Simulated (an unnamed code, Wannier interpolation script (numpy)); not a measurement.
# AgBr: Hall response under strain, part 2 of 2

How sensitive is the Hall response of AgBr to the lattice?

unnamed code; PBE, plane waves, spinors with spin–orbit coupling; Wannier interpolation.

So far. Step 6 (Wannier functions): The run wrote the overlaps, projections and energies for the next step. Step 8 (SCF on spinors, the unnamed code): The run, held to time reversal, converged; its Fermi energy lies at 7.69 eV on this program's zero.

The database entry behind the starting cell differs from later determinations by our own check (about 0.6 % short of the room-temperature cell), so it need not match the best structure at ambient conditions.

### 9. Overlaps and projections

Level of this step: PBE plane-wave DFT on spinors with spin-orbit coupling, PAW potentials; Wannier functions (unnamed code).

The Wannier step is made anew for this run.

Trial orbitals: Ag 5s, Ag 4d, Br 4s and Br 4p (20 spinor functions). The windows are counted from 7.64 eV, midway between the highest filled and the lowest empty state of the run before: outer to 10.0 eV above it, frozen to -0.1 eV.

File input.yaml:

```yaml
crystal:
  lattice:
    - [0.0, 2.92644174, 2.92644174]
    - [2.92644174, 0.0, 2.92644174]
    - [2.92644174, 2.92644174, 0.0]
  atoms:
    - { symbol: Ag, position: [0.0, 0.0, 0.0] }
    - { symbol: Br, position: [0.5, 0.5, 0.5] }
kpoints:
  mp_grid: { grid: [6, 6, 6] }
scf:
  occupations: { method: fermi_dirac, width: 0.05 }
  n_extra_bands: 4
  max_iter: 120
hamiltonian:
  xc: pbe
magnetization:
  noncollinear: true
  spin_orbit: true
checkpoint:
  read: ck
output:
  wannier:
    kmesh: [4, 4, 4]
    projections:
      - { species: Ag, l: s, shell: 5 }
      - { species: Ag, l: d, shell: 4 }
      - { species: Br, l: s, shell: 4 }
      - { species: Br, l: p, shell: 4 }
    seedname: w
    disentanglement:
      window: [-7.61, 17.64]
      frozen_window: [-7.61, 7.6]
      conv_tol: 1.0e-07
      mix: 0.5
    minimise: true
    conv_tol: 1.0e-05
    max_iter: 1500
    write_tb: true
```

Command:

```bash
$ dft run input.yaml --threads 2 --pin off --max-ram 5120MiB --backend cpu --events-out ev --progress --plain --runs-dir out
```

Numbers of over 12 decimals in the logs are rounded to 6 here.

What it wrote:

```text
[...]
Crystal: 2 atoms, lattice volume = 50.124 Å³
Basis set: ecut = 420 eV, 941 PW (Γ)
Bands: 30, of which v1, the nominal top of the filled ones, is band 26 counted from 1 (25 counted from 0)
Symmetry: 48 space group operations + 48 with time reversal
[...]
k-points: 16 of 216
Projection manifold: j_resolved (fully-relativistic pseudo-atomic orbitals)
[...]
WARN: <dir> 774 periodic images of 744 elements of H(R) lie 4.88e-4 to 1.95e-3 Å beyond their element's nearest image, near the 9.77e-4 Å window within which an element is shared among its images; whether they share it moves the interpolated H(k) by 1.3e-2 eV (Frobenius norm, root mean square over the Brillouin zone); at the model's own mesh points H(k) does not change
[key lines of the parts left out:]
SCF converged after 3 iterations
Magnetization: |M| = 0.0000 μB,  M = (+0.0000, +0.0000, +0.0000) μB
Free energy (F): -10377.068066 eV
Fermi energy:    7.688814 eV
```

Run time: 8.9 s. Hardware: 2 threads of Arm Neoverse V1, shared host; peak memory 0.52 GiB; 16 s of CPU time.

Numbers from this step:

```yaml
gauge_invariant_spread: 20.10 Å²
total_spread: 22.46 Å²
line_searches_of_the_spread: 72
subspace_iterations: 22
```

The run warns that some states missed the solver's threshold; the test on the path below shows whether that reached the model.

### 10. Berry-phase sums

The script again builds its own model from the overlaps and sums it.

File berry.in:

```
seed = w
model = projections
fermi_energy = 7.64495
temperature = 300
threads = 2
meshes = 28 28 28  60 60 60  92 92 92
reduce_mesh = true
outer_window = -7.61 16.80
frozen_window = -7.61 7.85
subspace_iterations = 15
spread_steps = 150
start = atomic
broadening = 0.1
bands_file = bands.tsv
path = 0 0 0  0.5 0 0.5  0.625 0.25 0.625  0.375 0.375 0.75  0 0 0  0.5 0.5 0.5
check_window = 0.6
```

Command:

```bash
$ python berry.py berry.in
```

What it wrote:

```text
Wannier interpolation of Berry-phase quantities

 bands 36, functions 20, k-points 64 (4 4 4), neighbours 8
 states in the outer window: 20 to 26; frozen: 18 to 18
 subspace: Omega_I = 20.0963 A^2 after 14 iterations; least singular value of the projections 5.53e-01; spread descent 13 steps; share on the trial orbitals 0.9963
 total spread 24.1173 A^2
   n      centre (A)                     spread (A^2)
   1    0.0000    0.0000    0.0000     2.7023
   2    0.0000    0.0000    0.0000     2.7023
   3    0.0000    0.0000    0.0000     0.7130
   4    0.0000    0.0000    0.0000     0.7130
   5    0.0000    0.0000    0.0000     0.7097
   6    0.0000    0.0000    0.0000     0.7097
[...]
sums are averaged over 96 operations of the point group (48 with time reversal)

 bands on the path within 0.6 eV of the Fermi level: miss against the run's own, r.m.s. 3.9 meV, largest 11 meV (76 levels)
 model ready after 1 s

 anomalous Hall conductivity at the Fermi level (S/cm)
   mesh            T = 0: yz          zx          xy    |  T: yz          zx          xy       seconds   points summed
   28   28   28          0.0         0.0         0.0  |         0.0         0.0         0.0       9.5     21952
   60   60   60          0.0         0.0         0.0  |         0.0         0.0         0.0       3.5      7680
   92   92   92          0.0         0.0         0.0  |         0.0         0.0         0.0      10.2     23296
 mesh 28 28 28: spin Hall z:xy x:yz y:zx      -8.5      -8.5      -8.5; orbital     -63.4     -63.4     -63.4; Nernst   0.000   0.000   0.000
 mesh 60 60 60: spin Hall z:xy x:yz y:zx      -8.5      -8.5      -8.5; orbital     -63.4     -63.4     -63.4; Nernst   0.000   0.000   0.000
 mesh 92 92 92: spin Hall z:xy x:yz y:zx      -8.5      -8.5      -8.5; orbital     -63.4     -63.4     -63.4; Nernst   0.000   0.000   0.000
 largest part removed by the averaging on the shifted mesh 28 28 28 (noise of model and mesh): ahc 0, shc 0, ohc 0

 at the Fermi level, T = 300 K: states below 18.000, density of states 0.000 /eV a cell
[...]
plasma energies xx yy zz (eV):    0.001    0.001    0.001
[...]
spin Hall conductivity ((hbar/e) S/cm); rows current, columns field
   x         0.0        0.0        0.0
             0.0        0.0       -8.5
             0.0        8.5        0.0
   y         0.0        0.0        8.5
             0.0        0.0        0.0
            -8.5        0.0        0.0
   z         0.0       -8.5        0.0
             8.5        0.0        0.0
             0.0        0.0        0.0
 orbital (atom-centred) Hall conductivity ((hbar/e) S/cm); rows current, columns field
   x         0.0        0.0        0.0
             0.0        0.0      -63.4
             0.0       63.4        0.0
   y         0.0        0.0       63.4
             0.0        0.0        0.0
           -63.4        0.0        0.0
   z         0.0      -63.4        0.0
            63.4        0.0        0.0
             0.0        0.0        0.0
[...]
done after 24 s
```

The job ended after 25 s (2 threads; peak memory 0.16 GiB).

The frozen window ends too close to the Fermi energy, so its sums are not taken as properties.

Numbers from this step:

```yaml
least_singular_value_of_the_projections: 0.5526
miss_along_the_path_near_the_fermi_energy_r_m_s: 0.003926 eV
miss_along_the_path_near_the_fermi_energy_largest: 0.01118 eV
```

### 11. Summary of results

```json
{
 "comparison": "none obtained"
}
```

What this shows: Fewer than two runs gave values that stand (unstrained: the model missed its limits, volume strain +0.030: the model missed its limits and volume strain +0.060: the model missed its limits), so the series gives no comparison.

[Logs and program files are shortened in this print: banners, set-up blocks, solver, clock and traceback lines can be left out without a mark of their own.]

[Logs are printed without paths, hosts, clocks, repeated set-up lines and the standing remarks that a program may print on its own settings, such as how far it seeks lower states.]

[Hosts, paths, dates, database ids (printed as entryN), source tags and the programs' standing remarks are cut or masked in the printed files.]

[Where a cell is said to come from a database of computed structures, the database is the Materials Project.]

[Lattice constants of own cells that a recipe calls measured were typed without a cited source.]
